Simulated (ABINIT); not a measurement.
# KF (Carobbiite): zero-point renormalisation of the gap, part 2 of 2

Aim: how phonons shift the band gap of KF (Carobbiite), at zero temperature and above.

ABINIT 10.8.3; DFT LDA, scalar-relativistic, plane waves, PseudoDojo norm-conserving pseudopotentials.

So far. Step 8 (Dispersion): All branches are real along the path. Step 9 (Density of states): At 300 K the heat capacity has reached 94 % of the Dulong-Petit value. The relaxed cell has a = 5.158 Å (conventional setting).

### 12. Band edges against temperature (continued)

At zero temperature. Terms at the band edges:

```csv
edge,k (fractions),Kohn-Sham level (eV),Fan (meV),Debye-Waller (meV),sum (meV),Z
valence top,0 0 0,0.335,-9889,9981,92,0.907
conduction bottom,0 0 0,6.73,-322,278,-44,0.98
```

Electron-phonon part alone, no thermal expansion. Table of change of the gap by temperature:

| temperature (K) | on the mass shell (meV) | linearised quasiparticle (meV) |
| --- | --- | --- |
| 0 | -136 | -127 |
| 100 | -150 | -138 |
| 200 | -201 | -187 |
| 300 | -270 | -252 |
| 400 | -344 | -324 |
| 500 | -420 | -400 |
| 600 | -497 | -480 |

At 0 K, on the mass shell, the valence top moves by +92 meV and the conduction bottom by -44 meV; Fan and Debye-Waller terms largely cancel.

### 13. Band edges against temperature

The sum is carried to a 6×6×6 mesh with interpolated potentials, at a broadening of 0.1 eV.

zpr.abi reads:

```
# electron-phonon self-energy
optdriver 7
eph_task 4
getwfk_filepath "nscfo_WFK"
getddb_filepath "all_DDB"
getdvdb_filepath "all_DVDB"
getpot_filepath "gso_POT"
eph_stern 1
ddb_ngqpt 4 4 4
eph_ngqpt_fine 6 6 6
eph_intmeth 1
zcut 0.1 eV
tmesh 0.0 100.0 7
gw_qprange 0
symsigma 1
eph_np_pqbks 1 4 1 1 1
dipquad 0
quadquad 0
prtphdos 0
ph_nqpath 0

# basis, mesh and filling
ecut 34.0
ngkpt 12 12 12
nshiftk 1
shiftk 0.0 0.0 0.0
istwfk *1
occopt 1
nband 14
nstep 100
diemac 9.0
prtebands 0
prtgsr 0
useylm 1

# cell and atoms
acell 6.892686476 6.892686476 6.892686476
rprim 
    -0.7071067812 0.0 0.7071067812
    0.0 0.7071067812 0.7071067812
    -0.7071067812 0.7071067812 0.0
ntypat 2
znucl 19 9
natom 2
typat 1 2
xred 
    0.0 0.0 0.0
    0.5 0.5 0.5
pp_dirpath "./pseudo"
pseudos "K.upf, F.upf"
```

Launch:

```bash
OMP_NUM_THREADS=1 mpirun -n 4 abinit zpr.abi > zpr.log
```

It took 6.8 s on 4 MPI ranks of AMD EPYC 9R45, shared host; 26 s of CPU time.

Read from the output:

| Property | Result |
| --- | --- |
| zero-point shift of the gap | -179 meV |
| shift of the gap at 300 K | -335 meV |

At zero temperature. Terms at the band edges:

```
             edge  k (fractions)  Kohn-Sham level (eV)  Fan (meV)  Debye-Waller (meV)  sum (meV)      Z
      valence top          0 0 0                 0.335     -10001               10124        124  0.865
conduction bottom          0 0 0                  6.73       -338                 284        -55  0.967
```

At 0 K, on the mass shell, the valence top moves by +124 meV and the conduction bottom by -55 meV; Fan and Debye-Waller terms largely cancel.

### 14. Electron-phonon self-energy

The sum is carried to a 12×12×12 mesh with interpolated potentials, at a broadening of 0.1 eV.

Changes to zpr.abi since step 13:

```diff
@@ -9,3 +9,3 @@
 ddb_ngqpt 4 4 4
-eph_ngqpt_fine 6 6 6
+eph_ngqpt_fine 12 12 12
 eph_intmeth 1
```

Elapsed: 13 s, on 4 MPI ranks; 49 s of CPU time.

This step gave:

```yaml
zero_point_shift_of_the_gap: -233 meV
shift_of_the_gap_at_300_k: -412 meV
```

At zero temperature. Terms at the band edges:

```csv
edge,k (fractions),Kohn-Sham level (eV),Fan (meV),Debye-Waller (meV),sum (meV),Z
valence top,0 0 0,0.335,-10070,10225,155,0.954
conduction bottom,0 0 0,6.73,-366,288,-78,0.908
```

At 0 K, on the mass shell, the valence top moves by +155 meV and the conduction bottom by -78 meV; Fan and Debye-Waller terms largely cancel.

### 15. Electron-phonon self-energy

On the same mesh the broadening is made smaller; the limit of no broadening needs ever denser meshes.

Changes to zpr.abi since step 14:

```diff
@@ -11,3 +11,3 @@
 eph_intmeth 1
-zcut 0.1 eV
+zcut 0.02 eV
 tmesh 0.0 100.0 7
```

The job ended after 13 s (4 MPI ranks).

This step gave:

```yaml
zero_point_shift_of_the_gap: -353 meV
shift_of_the_gap_at_300_k: -611 meV
```

At zero temperature. Terms at the band edges:

```
             edge  k (fractions)  Kohn-Sham level (eV)  Fan (meV)  Debye-Waller (meV)  sum (meV)      Z
      valence top          0 0 0                 0.335      -9953               10225        272  0.298
conduction bottom          0 0 0                  6.73       -369                 288        -81  0.883
```

At 0 K, on the mass shell, the valence top moves by +272 meV and the conduction bottom by -81 meV; Fan and Debye-Waller terms largely cancel.

### 16. The sums compared

A converged shift doesn't depend on mesh or broadening.

On the mass shell; meshes finer than the solved one use interpolated potentials. Shifts by mesh:

```
q mesh of the sum  broadening (eV)  shift at 0 K (meV)  shift at 300 K (meV)  CPU time (s)
            4x4x4              0.1                -136                  -270           8.9
            6x6x6              0.1                -179                  -335          26.3
         12x12x12              0.1                -233                  -412          49.3
         12x12x12             0.02                -353                  -611          49.8
```

### 17. Summary of results

* space group after relaxation: Fm-3m
* volume per atom: 17.2 Å³
* highest optical zone-centre mode (no LO-TO term): 210.9 cm⁻¹
* highest mode moved by the LO-TO term: 339.6 cm⁻¹
* mean high-frequency dielectric constant: 2.10
* largest Born charge in size (third of the trace): 1.15 e
* mean static dielectric constant: 5.43
* q mesh: 4×4×4
* lowest mode on the q mesh (acoustic ones at the zone centre apart): 62.6 cm⁻¹
* zero-point energy per atom: 33.1 meV
* heat capacity at 300 K: 23.3 J/(mol atoms K)
* vibrational entropy at 300 K: 31.4 J/(mol atoms K)
* Kohn-Sham gap on the mesh: 6.39 eV
* zero-point shift of the gap: -353 meV
* shift of the gap at 300 K: -611 meV
* imaginary modes on the q mesh: none

In words: Electron-phonon coupling alone, on the mass shell and without the expansion of the lattice, changes the 6.39 eV Kohn-Sham gap of KF (Carobbiite) by -353 meV at 0 K and by -611 meV at 300 K, in the last sum; the other sums gave -136, -179 and -233 meV at 0 K, so the value is not converged. At the LDA level the optical modes of KF (Carobbiite) at the zone centre (no LO-TO term) lie at 211 cm⁻¹. The base run prints -1.8 GPa, mostly the error of a finite basis; the relaxation, with a smoothed and higher cutoff, had brought the cell to rest. An error of this size shows a cutoff that is short for these files. Along the directions run, the highest mode that the macroscopic field moves lies at 340 cm⁻¹. Lattice motion raises the mean dielectric constant from 2.095 to 5.433. The Born charge of K is 1.151 e against a formal charge of +1, somewhat above it. The Lyddane-Sachs-Teller relation holds: (ωLO/ωTO)² is 2.59 and ε₀/ε∞ is 2.59. These are harmonic frequencies at zero temperature: anharmonic shifts and linewidths and thermal expansion are left out. The relaxed cell is 10 % smaller in volume than the measured one, and all results belong to that cell.

[Host names and launcher messages were left out of these logs when they were recorded.]

[Logs are printed without paths, hosts, clocks, repeated set-up lines and the standing remarks that a program may print on its own settings, such as how far it seeks lower states.]

[Hosts, paths, dates, database ids (printed as entryN), source tags and the programs' standing remarks are cut or masked in the printed files.]
